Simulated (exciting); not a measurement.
Consider RbNO3, space group R32.

```xyz
5
Lattice="3.0801 1.7783 3.0863 -3.0801 1.7783 3.0863 0.0000 -3.5565 3.0863" Properties=species:S:1:pos:R:3 pbc="T T T"
Rb    0.0000    0.0000    4.6295
O     1.8075    1.7783    3.0863
O     0.6363   -2.4545    3.0863
O    -2.4438    0.6762    3.0863
N     0.0000    0.0000    0.0000
```

Absorber: atom 2, with 1 N at 1.27 Å (terminal, site symmetry 2). Method: exciting, all-electron LAPW+lo, LDA, exchange and screened direct term (singlet BSE), 3×3×3 shifted k points, 40 conduction bands, |G+q| up to 3 bohr⁻¹, full RPA screening with nempty = 70, Lorentzian half width 0.45 eV.

**Question.** What does the O K spectrum look like, and is there a bound core exciton?

Bound core exciton? Yes on this mesh: the first bright state (over 5 % of the brightest) lies at -5.37 eV from the Kohn–Sham onset; weaker or dark states reach down to -5.44 eV. Maxima (height): -5.3 eV (0.98), -1.3 eV (1.00), 0.3 eV (0.76), 3.0 eV (0.64), 9.7 eV (0.26), 15.9 eV (0.16) and 18.7 eV (0.18); 1 lower ones aren't listed.

Energy from the Kohn–Sham onset, core level to the lowest empty state found on the meshes used; Im ε in relative units:

```
E (eV)  Im ε
  -9.0  0.02
  -8.5  0.03
  -8.0  0.04
  -7.5  0.05
  -7.0  0.08
  -6.5  0.15
  -6.0  0.35
  -5.5  0.91
  -5.0  0.61
  -4.5  0.24
  -4.0  0.14
  -3.5  0.12
  -3.0  0.13
  -2.5  0.19
  -2.0  0.38
  -1.5  0.89
  -1.0  0.91
  -0.5  0.59
   0.0  0.65
   0.5  0.69
   1.0  0.53
   1.5  0.46
   2.0  0.42
   2.5  0.53
   3.0  0.64
   3.5  0.60
   4.0  0.55
   4.5  0.54
   5.0  0.54
   5.5  0.49
   6.0  0.37
   6.5  0.29
   7.0  0.24
   7.5  0.23
   8.0  0.23
   8.5  0.24
   9.0  0.23
   9.5  0.25
  10.0  0.25
  10.5  0.25
  11.0  0.23
  11.5  0.19
  12.0  0.17
  12.5  0.16
  13.0  0.14
  13.5  0.14
  14.0  0.15
  14.5  0.15
  15.0  0.14
  15.5  0.15
  16.0  0.16
  16.5  0.16
  17.0  0.15
  17.5  0.14
  18.0  0.14
  18.5  0.17
  19.0  0.18
  19.5  0.16
  20.0  0.14
  20.5  0.13
  21.0  0.11
  21.5  0.10
  22.0  0.10
  22.5  0.10
```

Binding energies aren't converged on 27 k points, and fine structure above the first lines is partly noise of the mesh. Exchange and the short-range direct term aren't converged in the kernel cutoff. The zero comes from the shifted mesh, which comes near the band minimum without meeting it. The Kohn–Sham onset, 504 eV, is no photon energy: the scale needs a rigid shift. No quasiparticle correction widens the gap or stretches the bands. Vibrations and energy-dependent lifetimes are left out. The structure is a Materials Project entry, computed there, and may be a hypothetical form.

Wall times in the study that this comes from, which may hold more runs than are used here (exciting, LDA, LAPW, RbNO3, 5 atoms, k-mesh 3×3×3), all on 4 MPI ranks of Intel Xeon at 2.70GHz, shared host:

| run | empty bands | runs | wall time |
| --- | --- | --- | --- |
| SCF | – | 2 | 7.3 to 7.4 min each |
| core-level BSE | 40 | 1 | 33 min |

Each time is that of one step. Some steps read the files of earlier runs, which need not all be listed here.

[Banner, clock and machine lines of the logs are left out without a mark of their own.]

[Logs are printed without paths, hosts, clocks, repeated set-up lines and the standing remarks that a program may print on its own settings, such as how far it seeks lower states.]

[Hosts, paths, dates, database ids (printed as entryN), source tags and the programs' standing remarks are cut or masked in the printed files.]
